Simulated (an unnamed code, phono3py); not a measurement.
# Scattering channels in CdS (Greenockite, P6_3mc), one at a time, part 4 of 6

The second- and third-order constants of CdS (Greenockite) come from an earlier supercell run; what does phono3py make of them?

Experimental results on record:
- thermal conductivity 16 W/m/K near room temperature (given in “Combining the AFLOW GIBBS and Elastic Libraries to efficiently and robustly screen thermo-mechanical properties of solids”, 2017, arXiv:1611.05714)

The unnamed code and phono3py 4.10.0; DFT LDA, scalar-relativistic, plane waves, PAW (the session's first sound run).

So far, κ at 300 K (W/m/K): step 3 (relaxation-time solution) 15.3; step 11 (q-mesh of the transport sums 21×21×11) 15.4; step 13 (boundary mean free path 0.03 micrometre) 4.62; step 14 (boundary mean free path 0.3 micrometre) 11.0; step 15 (solver LBTE) 17.3.

The database entry behind the starting cell differs from other determinations of this structure, so it need not match the best structure at room temperature.

**16. Adding coherences, third order supercell 3×3×2, supercell 3×3×2**

Level of this step: DFT LDA, scalar-relativistic, plane waves, PAW; phono3py on the unnamed code's force constants (phono3py).

Close branches can carry heat by tunnelling between them, which the particle picture leaves out; this version of phono3py is known to put the term a few per cent high.

Contents of phono3py.yaml:

```yaml
phono3py:
  version: "4.10.0"
  frequency_unit_conversion_factor: 15.633302
  symmetry_tolerance: 1.00000e-05

physical_unit:
  atomic_mass: "AMU"
  length: "angstrom"

space_group:
  type: "P6_3mc"
  number: 186
  Hall_symbol: "P 6c -2c"

primitive_matrix:
- [  1.000000000000000,  0.000000000000000,  0.000000000000000 ]
- [  0.000000000000000,  1.000000000000000,  0.000000000000000 ]
- [  0.000000000000000,  0.000000000000000,  1.000000000000000 ]

supercell_matrix:
- [   3,   0,   0 ]
- [   0,   3,   0 ]
- [   0,   0,   2 ]

# [primitive_cell block left out]
unit_cell:
  lattice:
  - [     4.073534191328695,     0.000000000028867,     0.000000000000000 ] # a
  - [    -2.036767095689348,     3.527784092860716,     0.000000000000000 ] # b
  - [     0.000000000000000,     0.000000000000000,     6.638253533600000 ] # c
  points:
  - symbol: Cd # 1
    coordinates: [  0.333333333333333,  0.666666666666667, -0.000535713900000 ]
    mass: 112.414000
    reduced_to: 1
  - symbol: Cd # 2
    coordinates: [  0.666666666666667,  0.333333333333333,  0.499464286100000 ]
    mass: 112.414000
    reduced_to: 2
  - symbol: S # 3
    coordinates: [  0.333333333333333,  0.666666666666667,  0.375535713900000 ]
    mass: 32.060000
    reduced_to: 3
  - symbol: S # 4
    coordinates: [  0.666666666666667,  0.333333333333333,  0.875535713900000 ]
    mass: 32.060000
    reduced_to: 4

# [supercell block left out]
phonon_supercell_matrix:
- [   3,   0,   0 ]
- [   0,   3,   0 ]
- [   0,   0,   2 ]

# [phonon_primitive_cell block left out]
# [phonon_supercell block left out]
nac:
  born_effective_charge:
  - # 1 (Cd)
    - [  2.063297721411953,  0.000000000000000,  0.000000000000000 ]
    - [  0.000000000000000,  2.063297721411953,  0.000000000000000 ]
    - [  0.000000000000000,  0.000000000000000,  2.162156918734075 ]
  - # 2 (Cd)
    - [  2.063297721411953,  0.000000000000000,  0.000000000000000 ]
    - [  0.000000000000000,  2.063297721411953,  0.000000000000000 ]
    - [  0.000000000000000,  0.000000000000000,  2.162156918734075 ]
  - # 3 (S)
    - [ -2.063297721411953,  0.000000000000000,  0.000000000000000 ]
    - [  0.000000000000000, -2.063297721411953,  0.000000000000000 ]
    - [  0.000000000000000,  0.000000000000000, -2.162156918734075 ]
  - # 4 (S)
    - [ -2.063297721411952,  0.000000000000000,  0.000000000000000 ]
    - [  0.000000000000000, -2.063297721411953,  0.000000000000000 ]
    - [  0.000000000000000,  0.000000000000000, -2.162156918734075 ]
  dielectric_constant:
    - [  6.408475421511072,  0.000000000000000,  0.000000000000000 ]
    - [  0.000000000000000,  6.408475421511071,  0.000000000000000 ]
    - [  0.000000000000000,  0.000000000000000,  6.515852874216041 ]
  unit_conversion_factor: 14.399645
```

Started as:

```console
> phono3py phono3py.yaml --mesh 15 15 7 --br --isotope --tt smm19 --ts 100 150 200 300 400 500 600 800
```

Standard output:

```text
[banner, memory and clock lines left out]
Rust backend (phonors) using rayon (8 threads).
Running in phono3py.load mode.
Spglib version 2.8.0
----------------------------- General settings -----------------------------
Run mode: conductivity-RTA
HDF5 data compression filter: gzip
Crystal structure was read from "phono3py.yaml".
Supercell (dim): [3 3 2]
Phonon supercell (dim-fc2): [3 3 2]
Primitive matrix:
  [1. 0. 0.]
  [0. 1. 0.]
  [0. 0. 1.]
Spacegroup: P6_3mc (186)
Use -v option to watch primitive cell, unit cell, and supercell structures.
NAC parameters were read from "phono3py.yaml".
fc3 was read from "fc3.hdf5".
fc2 was read from "fc2.hdf5".
----------------------------- Force constants ------------------------------
Max drift of fc3: 0.00040000 (xxz) 0.00040000 (xxz) 0.00040000 (xzx)
Max drift of fc2: -0.00050000 (zy) -0.00050000 (zy)
--------------------------- Calculation settings ---------------------------
Non-analytical term correction (NAC): True
NAC unit conversion factor:  14.39964
BZ integration: Tetrahedron-method
Temperature:  100.0  150.0  200.0  300.0  400.0 ... 800.0
Cutoff frequency: 0.01
Mesh sampling: [ 15 15 7 ]
Generating grid system ... [ 15 15 7 ]
fc3-r2q-transformation over three atoms: True
Optional transport type: SMM19
--------------------------- Phonon calculations ----------------------------
  PRB 50, 13035(R) (1994), PRB 55, 10355 (1997)
  G-cutoff distance: 0.91, Number of G-points: 313, Lambda: 0.24
Running harmonic phonon calculations...
-------------------- Lattice thermal conductivity (RTA) --------------------
Running heat capacity calculations...
Running velocity calculations...
Running isotope scattering calculations with tetrahedron method...
======================= Grid point 0 (1/108) =======================
q-point: ( 0.00  0.00  0.00)
Boundary mean free path (millimeter): 1000.000
Mass variance parameters: 2.72e-04 2.72e-04 1.65e-04 1.65e-04
Number of triplets: 108
Frequency     group velocity (x, y, z)     |gv|
  -0.023   (   0.000    0.000    0.000)    0.000
  -0.023   (   0.000    0.000    0.000)    0.000
  -0.000   (   0.000    0.000    0.000)    0.000
   1.259   (  -0.000    0.000    0.000)    0.000
   1.259   (   0.000    0.000    0.000)    0.000
   4.106   (   0.000    0.000    0.000)    0.000
   7.218   (  -0.000    0.000    0.000)    0.000
   7.428   (  -0.000    0.000    0.000)    0.000
   7.428   (   0.000    0.000    0.000)    0.000
   7.819   (  -0.000    0.000    0.000)    0.000
   7.819   (   0.000    0.000    0.000)    0.000
   9.202   (  -0.000    0.000    0.000)    0.000
======================= Grid point 1 (2/108) =======================
q-point: ( 0.07  0.00  0.00)
Boundary mean free path (millimeter): 1000.000
Mass variance parameters: 2.72e-04 2.72e-04 1.65e-04 1.65e-04
Number of triplets: 256
Frequency     group velocity (x, y, z)     |gv|
   0.256   (  11.776    6.799    0.000)   13.597
   0.290   (  18.119   10.461    0.000)   20.923
   0.783   (  33.812   19.521    0.000)   39.043
   1.259   (   0.178    0.103    0.000)    0.206
[...]
[105 grid points left out]
======================= Grid point 805 (108/108) =======================
q-point: ( 0.33  0.33  0.43)
Boundary mean free path (millimeter): 1000.000
Mass variance parameters: 2.72e-04 2.72e-04 1.65e-04 1.65e-04
Number of triplets: 165
Frequency     group velocity (x, y, z)     |gv|
[...]
4.235   (  -0.533   -0.923    2.118)    2.371
   4.235   (   0.533    0.924    2.118)    2.372
   8.147   (  -0.420   -0.727   -1.301)    1.548
   8.147   (   0.420    0.727   -1.301)    1.548
   8.735   (  -0.409   -0.709   -0.009)    0.819
   8.735   (   0.410    0.710   -0.008)    0.819
   8.916   (  -0.000   -0.000    6.476)    6.476
   9.053   (  -0.000   -0.000   -6.016)    6.016
=================== End of collection of collisions ===================
----------- Thermal conductivity (W/m-k) with tetrahedron method -----------
#          T(K)        xx         yy         zz         yz         xz         xy
K_intra   100.0      45.960     45.960     50.751      0.000      0.000      0.000
K_intra   150.0      30.052     30.052     32.068      0.000      0.000      0.000
K_intra   200.0      22.500     22.500     23.609      0.000     -0.000      0.000
K_intra   300.0      15.182     15.182     15.681      0.000     -0.000      0.000
K_intra   400.0      11.538     11.538     11.829      0.000     -0.000      0.000
K_intra   500.0       9.330      9.330      9.523      0.000     -0.000      0.000
K_intra   600.0       7.840      7.840      7.980      0.000     -0.000      0.000
K_intra   800.0       5.951      5.951      6.036      0.000     -0.000      0.000

K_inter   100.0       0.036      0.036      0.006      0.000      0.000      0.000
K_inter   150.0       0.046      0.046      0.010      0.000      0.000      0.000
K_inter   200.0       0.052      0.052      0.014      0.000      0.000      0.000
K_inter   300.0       0.057      0.057      0.021      0.000      0.000      0.000
K_inter   400.0       0.061      0.061      0.026      0.000      0.000      0.000
K_inter   500.0       0.064      0.064      0.031     -0.000      0.000      0.000
K_inter   600.0       0.067      0.067      0.036     -0.000      0.000      0.000
K_inter   800.0       0.072      0.072      0.044     -0.000      0.000      0.000

K_TOT     100.0      45.996     45.996     50.757      0.000      0.000      0.000
K_TOT     150.0      30.098     30.098     32.078      0.000      0.000      0.000
K_TOT     200.0      22.551     22.551     23.624      0.000     -0.000      0.000
K_TOT     300.0      15.240     15.240     15.702      0.000     -0.000      0.000
K_TOT     400.0      11.599     11.599     11.855      0.000     -0.000      0.000
K_TOT     500.0       9.394      9.394      9.554      0.000     -0.000      0.000
K_TOT     600.0       7.907      7.907      8.016      0.000     -0.000      0.000
K_TOT     800.0       6.023      6.023      6.080      0.000     -0.000      0.000

Thermal conductivity related properties were written into
"kappa-m15157.hdf5".
Summary of calculation was written in "phono3py.yaml".
```

Elapsed: 13 s, on 8 threads of Arm Neoverse V1, shared host; peak memory 0.1 GiB.

This step gave:

| Quantity | Value |
| --- | --- |
| κ at 300 K | 15.39 W/m/K |
| κ xx, yy, zz at 300 K | 15.24, 15.24, 15.7 W/m/K |

W/m/K. Kappa, by row:

```
T (K)     xx     yy     zz  yz  xz  xy  intra mean  inter mean
  100     46     46  50.76   0   0   0       47.56     0.02601
  150   30.1   30.1  32.08   0   0   0       30.72      0.0342
  200  22.55  22.55  23.62   0   0   0       22.87     0.03928
  300  15.24  15.24   15.7   0   0   0       15.35     0.04528
  400   11.6   11.6  11.86   0   0   0       11.64     0.04946
  500  9.394  9.394  9.554   0   0   0       9.394      0.0531
  600  7.907  7.907  8.016   0   0   0       7.887      0.0565
  800  6.023  6.023   6.08   0   0   0       5.979     0.06289
```

κ at 300 K goes from 15.3 in the base run to 15.4 W/(m K).

**17. Gaussian smearing, third order supercell 3×3×2, supercell 3×3×2**

A Gaussian replaces the tetrahedron method for energy conservation; its width must match the mesh.

phono3py.yaml is that of step 16.

Started as:

```console
> phono3py phono3py.yaml --mesh 15 15 7 --br --isotope --sigma 0.05 --ts 100 300 600
```

Standard output:

```text
[banner, memory and clock lines left out]
Rust backend (phonors) using rayon (8 threads).
Running in phono3py.load mode.
Spglib version 2.8.0
----------------------------- General settings -----------------------------
Run mode: conductivity-RTA
HDF5 data compression filter: gzip
Crystal structure was read from "phono3py.yaml".
Supercell (dim): [3 3 2]
Phonon supercell (dim-fc2): [3 3 2]
Primitive matrix:
  [1. 0. 0.]
  [0. 1. 0.]
  [0. 0. 1.]
Spacegroup: P6_3mc (186)
Use -v option to watch primitive cell, unit cell, and supercell structures.
NAC parameters were read from "phono3py.yaml".
fc3 was read from "fc3.hdf5".
fc2 was read from "fc2.hdf5".
----------------------------- Force constants ------------------------------
Max drift of fc3: 0.00040000 (xxz) 0.00040000 (xxz) 0.00040000 (xzx)
Max drift of fc2: -0.00050000 (zy) -0.00050000 (zy)
--------------------------- Calculation settings ---------------------------
Non-analytical term correction (NAC): True
NAC unit conversion factor:  14.39964
BZ integration: Smearing=0.05
Temperature:  100.0  300.0  600.0
Cutoff frequency: 0.01
Mesh sampling: [ 15 15 7 ]
Generating grid system ... [ 15 15 7 ]
fc3-r2q-transformation over three atoms: True
--------------------------- Phonon calculations ----------------------------
  PRB 50, 13035(R) (1994), PRB 55, 10355 (1997)
  G-cutoff distance: 0.91, Number of G-points: 313, Lambda: 0.24
Running harmonic phonon calculations...
-------------------- Lattice thermal conductivity (RTA) --------------------
Running heat capacity calculations...
Running velocity calculations...
Running isotope scattering calculations sigma=0.05...
======================= Grid point 0 (1/108) =======================
q-point: ( 0.00  0.00  0.00)
Boundary mean free path (millimeter): 1000.000
Mass variance parameters: 2.72e-04 2.72e-04 1.65e-04 1.65e-04
Number of triplets: 108
Frequency     group velocity (x, y, z)     |gv|
  -0.023   (   0.000    0.000    0.000)    0.000
  -0.023   (   0.000    0.000    0.000)    0.000
  -0.000   (   0.000    0.000    0.000)    0.000
   1.259   (   0.000    0.000    0.000)    0.000
   1.259   (   0.000    0.000   -0.000)    0.000
   4.106   (   0.000   -0.000   -0.000)    0.000
   7.218   (   0.000    0.000    0.000)    0.000
   7.428   (   0.000    0.000   -0.000)    0.000
   7.428   (   0.000    0.000   -0.000)    0.000
   7.819   (   0.000    0.000   -0.000)    0.000
   7.819   (   0.000   -0.000   -0.000)    0.000
   9.202   (   0.000    0.000    0.000)    0.000
======================= Grid point 1 (2/108) =======================
q-point: ( 0.07  0.00  0.00)
Boundary mean free path (millimeter): 1000.000
Mass variance parameters: 2.72e-04 2.72e-04 1.65e-04 1.65e-04
Number of triplets: 256
Frequency     group velocity (x, y, z)     |gv|
   0.256   (  11.776    6.799    0.000)   13.597
   0.290   (  18.119   10.461    0.000)   20.923
   0.783   (  33.812   19.521    0.000)   39.043
   1.259   (   0.178    0.103    0.000)    0.206
[...]
[105 grid points left out]
======================= Grid point 805 (108/108) =======================
q-point: ( 0.33  0.33  0.43)
Boundary mean free path (millimeter): 1000.000
Mass variance parameters: 2.72e-04 2.72e-04 1.65e-04 1.65e-04
Number of triplets: 165
Frequency     group velocity (x, y, z)     |gv|
[...]
4.235   (  -0.533   -0.923    2.118)    2.371
   4.235   (   0.533    0.924    2.118)    2.372
   8.147   (  -0.420   -0.727   -1.301)    1.548
   8.147   (   0.420    0.727   -1.301)    1.548
   8.735   (  -0.409   -0.709   -0.009)    0.819
   8.735   (   0.410    0.710   -0.008)    0.819
   8.916   (  -0.000   -0.000    6.476)    6.476
   9.053   (  -0.000   -0.000   -6.016)    6.016
=================== End of collection of collisions ===================
----------- Thermal conductivity (W/m-k) for sigma=0.05 -----------
#  T(K)        xx         yy         zz         yz         xz         xy
  100.0      43.433     43.433     52.014     -0.000     -0.000      0.000
  300.0      14.555     14.555     16.019     -0.000     -0.000      0.000
  600.0       7.509      7.509      8.134     -0.000     -0.000      0.000

Thermal conductivity related properties and sigma 0.05
were written into "kappa-m15157-s0.05.hdf5".
Summary of calculation was written in "phono3py.yaml".
```

The job ended after 14 s (8 threads; peak memory 0.09 GiB).

This step gave:

| Property | Result |
| --- | --- |
| κ at 300 K | 15.04 W/m/K |
| κ xx, yy, zz at 300 K | 14.55, 14.55, 16.02 W/m/K |

W/m/K. Kappa, by row:

```
T (K)     xx     yy     zz  yz  xz  xy
  100  43.43  43.43  52.01   0   0   0
  300  14.55  14.55  16.02   0   0   0
  600  7.509  7.509  8.134   0   0   0
```

κ at 300 K goes from 15.3 in the base run to 15.0 W/(m K).

**18. Gaussian smearing**

A Gaussian replaces the tetrahedron method for energy conservation; its width must match the mesh.

phono3py.yaml is that of step 17.

Started as:

```console
> phono3py phono3py.yaml --mesh 15 15 7 --br --isotope --sigma 1 --ts 100 300 600
```

Standard output:

```text
[banner, memory and clock lines left out]
Rust backend (phonors) using rayon (8 threads).
Running in phono3py.load mode.
Spglib version 2.8.0
----------------------------- General settings -----------------------------
Run mode: conductivity-RTA
HDF5 data compression filter: gzip
Crystal structure was read from "phono3py.yaml".
Supercell (dim): [3 3 2]
Phonon supercell (dim-fc2): [3 3 2]
Primitive matrix:
  [1. 0. 0.]
  [0. 1. 0.]
  [0. 0. 1.]
Spacegroup: P6_3mc (186)
Use -v option to watch primitive cell, unit cell, and supercell structures.
NAC parameters were read from "phono3py.yaml".
fc3 was read from "fc3.hdf5".
fc2 was read from "fc2.hdf5".
----------------------------- Force constants ------------------------------
Max drift of fc3: 0.00040000 (xxz) 0.00040000 (xxz) 0.00040000 (xzx)
Max drift of fc2: -0.00050000 (zy) -0.00050000 (zy)
--------------------------- Calculation settings ---------------------------
Non-analytical term correction (NAC): True
NAC unit conversion factor:  14.39964
BZ integration: Smearing=1.0
Temperature:  100.0  300.0  600.0
Cutoff frequency: 0.01
Mesh sampling: [ 15 15 7 ]
Generating grid system ... [ 15 15 7 ]
fc3-r2q-transformation over three atoms: True
--------------------------- Phonon calculations ----------------------------
  PRB 50, 13035(R) (1994), PRB 55, 10355 (1997)
  G-cutoff distance: 0.91, Number of G-points: 313, Lambda: 0.24
Running harmonic phonon calculations...
-------------------- Lattice thermal conductivity (RTA) --------------------
Running heat capacity calculations...
Running velocity calculations...
Running isotope scattering calculations sigma=1.0...
======================= Grid point 0 (1/108) =======================
q-point: ( 0.00  0.00  0.00)
Boundary mean free path (millimeter): 1000.000
Mass variance parameters: 2.72e-04 2.72e-04 1.65e-04 1.65e-04
Number of triplets: 108
Frequency     group velocity (x, y, z)     |gv|
  -0.023   (   0.000    0.000    0.000)    0.000
  -0.023   (   0.000    0.000    0.000)    0.000
  -0.000   (   0.000    0.000    0.000)    0.000
   1.259   (   0.000    0.000    0.000)    0.000
   1.259   (   0.000    0.000   -0.000)    0.000
   4.106   (   0.000   -0.000   -0.000)    0.000
   7.218   (   0.000    0.000    0.000)    0.000
   7.428   (   0.000    0.000   -0.000)    0.000
   7.428   (   0.000    0.000   -0.000)    0.000
   7.819   (   0.000    0.000   -0.000)    0.000
   7.819   (   0.000   -0.000   -0.000)    0.000
   9.202   (   0.000    0.000    0.000)    0.000
======================= Grid point 1 (2/108) =======================
q-point: ( 0.07  0.00  0.00)
Boundary mean free path (millimeter): 1000.000
Mass variance parameters: 2.72e-04 2.72e-04 1.65e-04 1.65e-04
Number of triplets: 256
Frequency     group velocity (x, y, z)     |gv|
   0.256   (  11.776    6.799    0.000)   13.597
   0.290   (  18.119   10.461    0.000)   20.923
   0.783   (  33.812   19.521    0.000)   39.043
   1.259   (   0.178    0.103    0.000)    0.206
[...]
[105 grid points left out]
======================= Grid point 805 (108/108) =======================
q-point: ( 0.33  0.33  0.43)
Boundary mean free path (millimeter): 1000.000
Mass variance parameters: 2.72e-04 2.72e-04 1.65e-04 1.65e-04
Number of triplets: 165
Frequency     group velocity (x, y, z)     |gv|
[...]
4.235   (  -0.533   -0.923    2.118)    2.371
   4.235   (   0.533    0.924    2.118)    2.372
   8.147   (  -0.420   -0.727   -1.301)    1.548
   8.147   (   0.420    0.727   -1.301)    1.548
   8.735   (  -0.409   -0.709   -0.009)    0.819
   8.735   (   0.410    0.710   -0.008)    0.819
   8.916   (  -0.000   -0.000    6.476)    6.476
   9.053   (  -0.000   -0.000   -6.016)    6.016
=================== End of collection of collisions ===================
----------- Thermal conductivity (W/m-k) for sigma=1.0 -----------
#  T(K)        xx         yy         zz         yz         xz         xy
  100.0      28.368     28.368     31.975     -0.000     -0.000      0.000
  300.0       9.347      9.347     10.305     -0.000     -0.000      0.000
  600.0       4.684      4.684      5.147     -0.000     -0.000      0.000

Thermal conductivity related properties and sigma 1.0
were written into "kappa-m15157-s1.hdf5".
Summary of calculation was written in "phono3py.yaml".
```

It took 14 s on 8 threads; peak memory 0.09 GiB; 1.7 min of CPU time.

The run finished. A setting was moved off its sound value on purpose, so it serves as a test and not as the result.

The fault put into the input: a smearing width outside the sound range, with which κ at 300 K comes out at 9.67 W/(m K) (Gaussian smearing in place of tetrahedra).

[end of part 4 of 6]

[Long decimals in the printed logs are rounded to 6 places.]

[Logs are printed without paths, hosts, clocks, repeated set-up lines and the standing remarks that a program may print on its own settings, such as how far it seeks lower states.]

[Hosts, paths, dates, database ids (printed as entryN), source tags and the programs' standing remarks are cut or masked in the printed files.]

[Where the starting crystal was built by hand or by swapping elements, it need not be the compound's stable phase.]

[A step with changed settings may run another functional than the one named; its input shows which.]

[Pressures of single members of a volume series are the stress at the run's cutoff; with an incomplete basis they can lie off −dE/dV of the same runs, and they are not shown converged.]
